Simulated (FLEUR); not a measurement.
# MnH2O2 (Pyrochroite): parallel and opposed starts, part 3 of 4

Wanted: the moments of MnH2O2 (Pyrochroite) and the energy of each order that was tried.

FLEUR MaX-R8.1; PBE with U = 4 eV on Mn d; all-electron FLAPW, Dirac cores, scalar-relativistic bands.

So far, largest spin moment in the muffin-tin sphere (μB): step 2 (start 1: ferro +) 4.74; step 3 (order 2, typed as antiferro q=(0,1/2,1/2) +-) 4.72.

### Step 4. Start 3: antiferro q=(0,0,1/2) +-

Another pattern of signs weighs the neighbour shells otherwise.

The cell is doubled to 10 atoms to hold this order. The mesh is halved along the doubled vector, so that both cells sample the same points. The k list default-1 (kpts.xml, not shown) is a Γ-centred 8×8×4 mesh.

The input, inp.xml:

```
<?xml version="1.0" encoding="UTF-8" standalone="no"?>
<fleurInput fleurInputVersion="0.39">
   <comment>
      MnH2O2
   </comment>
   <calculationSetup>
      <cutoffs Kmax="4.4" Gmax="13.2" GmaxXC="13.2" numbands="0"/>
      <scfLoop itmax="120" minDistance="0.0001" maxIterBroyd="15" imix="Anderson" alpha="0.05" precondParam="0.0" spinf="2.0" sdNocoIR="T"/>
      <coreElectrons ctail="T" frcor="F" kcrel="0" coretail_lmax="0"/>
      <xcFunctional name="pbe" relativisticCorrections="F"/>
      <magnetism jspins="2"/>
      <soc l_soc="F" theta="0.0" phi="0.0" spav="F"/>
      <expertModes spex="0" secvar="F"/>
      <geometryOptimization l_f="F" forcealpha="1.0" forcemix="BFGS" epsdisp="0.00001" epsforce="0.00001"/>
      <ldaU l_linMix="F" mixParam="0.05" spinf="1.0"/>
   </calculationSetup>
   <cell>
      <bzIntegration valenceElectrons="58.0" mode="hist" fermiSmearingEnergy="0.00183747">
         <kPointListSelection listName="default-1"/>
         <xi:include xmlns:xi="http://www.w3.org/2001/XInclude" href="kpts.xml"> </xi:include>
      </bzIntegration>
      <xi:include xmlns:xi="http://www.w3.org/2001/XInclude" href="sym.xml"> </xi:include>
      <bulkLattice scale="1.0">
         <bravaisMatrix>
            <row-1>    6.1416099049499993     0.0000000000000000     0.0000000000000000</row-1>
            <row-2>   -3.0708049524749996     5.3187901978219170     0.0000000000000000</row-2>
            <row-3>    0.0000000000000000     0.0000000000000000    16.9319460764160006</row-3>
         </bravaisMatrix>
      </bulkLattice>
   </cell>
   <atomSpecies>
      <species name="Manganese 4.501" element="Mn" atomicNumber="25">
         <mtSphere radius="2.8" gridPoints="925" logIncrement="0.013"/>
         <atomicCutoffs lmax="10" lnonsphr="8"/>
         <electronConfig flipSpins="F">
            <coreConfig>(1s1/2) (2s1/2) (2p1/2) (2p3/2)</coreConfig>
            <valenceConfig>(3s1/2) (3p1/2) (3p3/2) (4s1/2) (3d3/2) (3d5/2)</valenceConfig>
            <stateOccupation state="(3d3/2)" spinUp="1.7505" spinDown="0.2495"/>
            <stateOccupation state="(3d5/2)" spinUp="3.0" spinDown="0.0"/>
         </electronConfig>
         <energyParameters s="4" p="4" d="3" f="4"/>
         <ldaU l="2" U="4.0" J="0.0" l_amf="F"/>
         <lo type="SCLO" l="0" n="3" eDeriv="0"/>
         <lo type="SCLO" l="1" n="3" eDeriv="0"/>
      </species>
      <species name="Manganese -4.501" element="Mn" atomicNumber="25">
         <mtSphere radius="2.8" gridPoints="925" logIncrement="0.013"/>
         <atomicCutoffs lmax="10" lnonsphr="8"/>
         <electronConfig flipSpins="F">
            <coreConfig>(1s1/2) (2s1/2) (2p1/2) (2p3/2)</coreConfig>
            <valenceConfig>(3s1/2) (3p1/2) (3p3/2) (4s1/2) (3d3/2) (3d5/2)</valenceConfig>
            <stateOccupation state="(3d3/2)" spinUp="0.2495" spinDown="1.7505"/>
            <stateOccupation state="(3d5/2)" spinUp="0.0" spinDown="3.0"/>
         </electronConfig>
         <energyParameters s="4" p="4" d="3" f="4"/>
         <ldaU l="2" U="4.0" J="0.0" l_amf="F"/>
         <lo type="SCLO" l="0" n="3" eDeriv="0"/>
         <lo type="SCLO" l="1" n="3" eDeriv="0"/>
      </species>
      <species name="Hydrogen (H)" element="H" atomicNumber="1">
         <mtSphere radius="0.79" gridPoints="263" logIncrement="0.03"/>
         <atomicCutoffs lmax="6" lnonsphr="4"/>
         <electronConfig flipSpins="F">
            <coreConfig></coreConfig>
            <valenceConfig>(1s1/2)</valenceConfig>
            <stateOccupation state="(1s1/2)" spinUp="0.500000" spinDown="0.500000"/>
         </electronConfig>
         <energyParameters s="1" p="2" d="3" f="4"/>
      </species>
      <species name="Oxygen (O)" element="O" atomicNumber="8">
         <mtSphere radius="1.03" gridPoints="341" logIncrement="0.03"/>
         <atomicCutoffs lmax="6" lnonsphr="4"/>
         <electronConfig flipSpins="F">
            <coreConfig>(1s1/2)</coreConfig>
            <valenceConfig>(2s1/2) (2p1/2) (2p3/2)</valenceConfig>
            <stateOccupation state="(2p1/2)" spinUp="0.666667" spinDown="0.666667"/>
            <stateOccupation state="(2p3/2)" spinUp="1.333333" spinDown="1.333333"/>
         </electronConfig>
         <energyParameters s="2" p="2" d="3" f="4"/>
      </species>
   </atomSpecies>
   <atomGroups>
      <atomGroup species="Manganese 4.501">
         <relPos label="                   1">.0000000000 .0000000000 .0000000000</relPos>
         <force calculate="T" relaxXYZ="TTT"/>
      </atomGroup>
      <atomGroup species="Manganese -4.501">
         <relPos label="                   2">.0000000000 .0000000000 1.000/2.000</relPos>
         <force calculate="T" relaxXYZ="TTT"/>
      </atomGroup>
      <atomGroup species="Hydrogen (H)">
         <relPos label="                   3">1.000/3.000 -1.000/3.000 .2230000000</relPos>
         <relPos label="                   6">-1.000/3.000 1.000/3.000 -.2230000000</relPos>
         <force calculate="T" relaxXYZ="TTT"/>
      </atomGroup>
      <atomGroup species="Hydrogen (H)">
         <relPos label="                   4">1.000/3.000 -1.000/3.000 -.2770000000</relPos>
         <relPos label="                   5">-1.000/3.000 1.000/3.000 .2770000000</relPos>
         <force calculate="T" relaxXYZ="TTT"/>
      </atomGroup>
      <atomGroup species="Oxygen (O)">
         <relPos label="                   7">1.000/3.000 -1.000/3.000 .1130000000</relPos>
         <relPos label="                  10">-1.000/3.000 1.000/3.000 -.1130000000</relPos>
         <force calculate="T" relaxXYZ="TTT"/>
      </atomGroup>
      <atomGroup species="Oxygen (O)">
         <relPos label="                   8">1.000/3.000 -1.000/3.000 -.3870000000</relPos>
         <relPos label="                   9">-1.000/3.000 1.000/3.000 .3870000000</relPos>
         <force calculate="T" relaxXYZ="TTT"/>
      </atomGroup>
   </atomGroups>
   <output dos="F" band="F" slice="F">
      <bandDOS minEnergy="-.5*Htr" maxEnergy="0.5*Htr" sigma="0.015" storeEVData="T"/>
      <plotting iplot="0" polar="F">
         <plot TwoD="T" vec1="  1.0  0.0  0.0" vec2="  0.0  1.0  0.0" vec3="  0.0  0.0  1.0" zero="  0.0  0.0  0.0" file="plot"/>
      </plotting>
      <moessbauerParams electricFieldGradient="F" isomerShift="F" coreHyperfine="F" valenceHyperfine="F"/>
   </output>
</fleurInput>
```

The input, crystal.txt:

```
MnH2O2
&input film=F cartesian=F /
3.25000000000  0.00000000000  0.00000000000
-1.62500000000  2.81458256230  0.00000000000
0.00000000000  0.00000000000  8.96000000000
1.8897261246
1.0 1.0 1.0

10
25 0.00000000000  0.00000000000  0.00000000000 : 4.501
25 0.00000000000  0.00000000000  0.50000000000 : -4.501
1 0.33333333333  0.66666666667  0.22300000000
1 0.33333333333  0.66666666667  0.72300000000
1 0.66666666667  0.33333333333  0.27700000000
1 0.66666666667  0.33333333333  0.77700000000
8 0.33333333333  0.66666666667  0.11300000000
8 0.33333333333  0.66666666667  0.61300000000
8 0.66666666667  0.33333333333  0.38700000000
8 0.66666666667  0.33333333333  0.88700000000

&kpt div1=8 div2=8 div3=4 gamma=T /
```

Started as:

```bash
$ OMP_NUM_THREADS=1 inpgen -f crystal.txt > inpgen.log  # inp.xml is then edited as shown
$ OMP_NUM_THREADS=1 mpirun -n 4 fleur_MPI > fleur.log
```

Output:

```text
[banner, memory and clock lines left out]
Welcome to FLEUR        (www.flapw.de)
      MaX-Release 8.1          (www.max-centre.eu)

 ========== k-point set info ==========
 Selected k-point list: default-1
 k-point list type: mesh
 0 x 0 x 0
 Number of k points: 36

 [... set-up left out ...]
 no density matrix found ... skipping LDA+U
Nuclear radius smaller than smallest radial mesh point for atom type 3 -- skipping its core isomer shift
Nuclear radius smaller than smallest radial mesh point for atom type 4 -- skipping its core isomer shift
 Reset of history
[...]
[... left out ...]
            <freeEnergy value="-2620.1619791323"/>
            <extrapolationTo0K value="-2620.1619791323"/>
         </totalEnergy>
         [... left out ...]
         <ldaUDensityMatrixConvergence>
            <distance spin="1" distance="0.000002"/>
            <distance spin="2" distance="0.000002"/>
         </ldaUDensityMatrixConvergence>
         <densityConvergence units="me/bohr^3">
            <chargeDensity spin="1" distance="0.0000568091"/>
            <chargeDensity spin="2" distance="0.0000568093"/>
            <overallChargeDensity distance="0.0000729661"/>
            <spinDensity distance="0.0000870925"/>
         </densityConvergence>
      </iteration>
```

Elapsed: 92 s, on 4 MPI ranks of Intel Xeon Platinum 8488C (Sapphire Rapids), shared host; peak memory 0.51 GiB.

Spin moment in the muffin-tin sphere by atom:

| atom | spin moment in the muffin-tin sphere (μB) |
| --- | --- |
| Mn1 | 4.74 |
| Mn2 | -4.74 |
| H3 | 0.00 |
| H4 | 0.00 |
| H5 | 0.00 |
| H6 | 0.00 |
| O7 | 0.04 |
| O8 | -0.04 |
| O9 | -0.04 |
| O10 | 0.04 |

Numbers from this step:

| Property | Result |
| --- | --- |
| free energy | -71298.2396 eV |
| program's band gap on this mesh (in a metal only a level spacing) | 1.750 eV |
| magnetization | 0 μB |
| final state | antiferromagnetic |

It lies 2.44 meV a seeded atom under the first start, and its largest moment is 4.74 μB against 4.74 μB.

### Step 5. Order 4, typed as antiferro q=(0,1/2,0) +-

An opposed order shows whether neighbours prefer unlike signs.

This order needs a doubled cell of 10 atoms. The mesh is halved along the doubled vector, so that both cells sample the same points. The k list default-1 (kpts.xml, not shown) is a Γ-centred 8×4×8 mesh.

inp.xml: that of step 4 with these lines changed.

```diff
@@ -25,4 +25,4 @@
             <row-1>    6.1416099049499993     0.0000000000000000     0.0000000000000000</row-1>
-            <row-2>   -3.0708049524749996     5.3187901978219170     0.0000000000000000</row-2>
-            <row-3>    0.0000000000000000     0.0000000000000000    16.9319460764160006</row-3>
+            <row-2>   -6.1416099049499993    10.6375803956438340     0.0000000000000000</row-2>
+            <row-3>    0.0000000000000000     0.0000000000000000     8.4659730382080003</row-3>
          </bravaisMatrix>
@@ -87,3 +87,3 @@
       <atomGroup species="Manganese -4.501">
-         <relPos label="                   2">.0000000000 .0000000000 1.000/2.000</relPos>
+         <relPos label="                   2">.0000000000 1.000/2.000 .0000000000</relPos>
          <force calculate="T" relaxXYZ="TTT"/>
@@ -91,4 +91,4 @@
       <atomGroup species="Hydrogen (H)">
-         <relPos label="                   3">1.000/3.000 -1.000/3.000 .2230000000</relPos>
-         <relPos label="                   6">-1.000/3.000 1.000/3.000 -.2230000000</relPos>
+         <relPos label="                   3">1.000/3.000 1.000/3.000 .4460000000</relPos>
+         <relPos label="                   6">-1.000/3.000 -1.000/3.000 -.4460000000</relPos>
          <force calculate="T" relaxXYZ="TTT"/>
@@ -96,4 +96,4 @@
       <atomGroup species="Hydrogen (H)">
-         <relPos label="                   4">1.000/3.000 -1.000/3.000 -.2770000000</relPos>
-         <relPos label="                   5">-1.000/3.000 1.000/3.000 .2770000000</relPos>
+         <relPos label="                   4">1.000/3.000 -1.000/6.000 .4460000000</relPos>
+         <relPos label="                   5">-1.000/3.000 1.000/6.000 -.4460000000</relPos>
          <force calculate="T" relaxXYZ="TTT"/>
@@ -101,4 +101,4 @@
       <atomGroup species="Oxygen (O)">
-         <relPos label="                   7">1.000/3.000 -1.000/3.000 .1130000000</relPos>
-         <relPos label="                  10">-1.000/3.000 1.000/3.000 -.1130000000</relPos>
+         <relPos label="                   7">1.000/3.000 1.000/3.000 .2260000000</relPos>
+         <relPos label="                  10">-1.000/3.000 -1.000/3.000 -.2260000000</relPos>
          <force calculate="T" relaxXYZ="TTT"/>
@@ -106,4 +106,4 @@
       <atomGroup species="Oxygen (O)">
-         <relPos label="                   8">1.000/3.000 -1.000/3.000 -.3870000000</relPos>
-         <relPos label="                   9">-1.000/3.000 1.000/3.000 .3870000000</relPos>
+         <relPos label="                   8">1.000/3.000 -1.000/6.000 .2260000000</relPos>
+         <relPos label="                   9">-1.000/3.000 1.000/6.000 -.2260000000</relPos>
          <force calculate="T" relaxXYZ="TTT"/>
```

The input, crystal.txt:

```
MnH2O2
&input film=F cartesian=F /
3.25000000000  0.00000000000  0.00000000000
-3.25000000000  5.62916512460  0.00000000000
0.00000000000  0.00000000000  4.48000000000
1.8897261246
1.0 1.0 1.0

10
25 0.00000000000  0.00000000000  0.00000000000 : 4.501
25 0.00000000000  0.50000000000  0.00000000000 : -4.501
1 0.33333333340  0.33333333340  0.44600000000
1 0.33333333335  0.83333333335  0.44600000000
1 0.66666666665  0.16666666665  0.55400000000
1 0.66666666660  0.66666666660  0.55400000000
8 0.33333333340  0.33333333340  0.22600000000
8 0.33333333335  0.83333333335  0.22600000000
8 0.66666666665  0.16666666665  0.77400000000
8 0.66666666660  0.66666666660  0.77400000000

&kpt div1=8 div2=4 div3=8 gamma=T /
```

Output:

```text
[banner, memory and clock lines left out]
Welcome to FLEUR        (www.flapw.de)
      MaX-Release 8.1          (www.max-centre.eu)

 ========== k-point set info ==========
 Selected k-point list: default-1
 k-point list type: mesh
 8 x 4 x 8
 Number of k points: 132

 [... set-up left out ...]
 no density matrix found ... skipping LDA+U
Nuclear radius smaller than smallest radial mesh point for atom type 3 -- skipping its core isomer shift
Nuclear radius smaller than smallest radial mesh point for atom type 4 -- skipping its core isomer shift
 Reset of history
[...]
[... left out ...]
            <freeEnergy value="-2620.1626515873"/>
            <extrapolationTo0K value="-2620.1626515873"/>
         </totalEnergy>
         [... left out ...]
         <ldaUDensityMatrixConvergence>
            <distance spin="1" distance="0.000002"/>
            <distance spin="2" distance="0.000002"/>
         </ldaUDensityMatrixConvergence>
         <densityConvergence units="me/bohr^3">
            <chargeDensity spin="1" distance="0.0000491877"/>
            <chargeDensity spin="2" distance="0.0000491877"/>
            <overallChargeDensity distance="0.0000720749"/>
            <spinDensity distance="0.0000669546"/>
         </densityConvergence>
      </iteration>
```

Run time: 5.4 min. Hardware: 4 MPI ranks; peak memory 0.86 GiB; 21 min of CPU time.

Numbers from this step:

| Item | Value |
| --- | --- |
| free energy | -71298.2579 eV |
| program's band gap on this mesh (in a metal only a level spacing) | 1.807 eV |
| magnetization | 0 μB |
| final state | antiferromagnetic |
| largest moment | 4.715 μB |

It lies 11.6 meV a seeded atom under the first start, and its largest moment is 4.71 μB against 4.74 μB.

(Continued in part 4 of 4.)

[Logs and program files are shortened in this print: banners, set-up blocks, solver, clock and traceback lines can be left out without a mark of their own.]

[Logs are printed without paths, hosts, clocks, repeated set-up lines and the standing remarks that a program may print on its own settings, such as how far it seeks lower states.]

[Hosts, paths, dates, database ids (printed as entryN), source tags and the programs' standing remarks are cut or masked in the printed files.]

[Where a cell is said to come from a database of computed structures, the database is the Materials Project.]
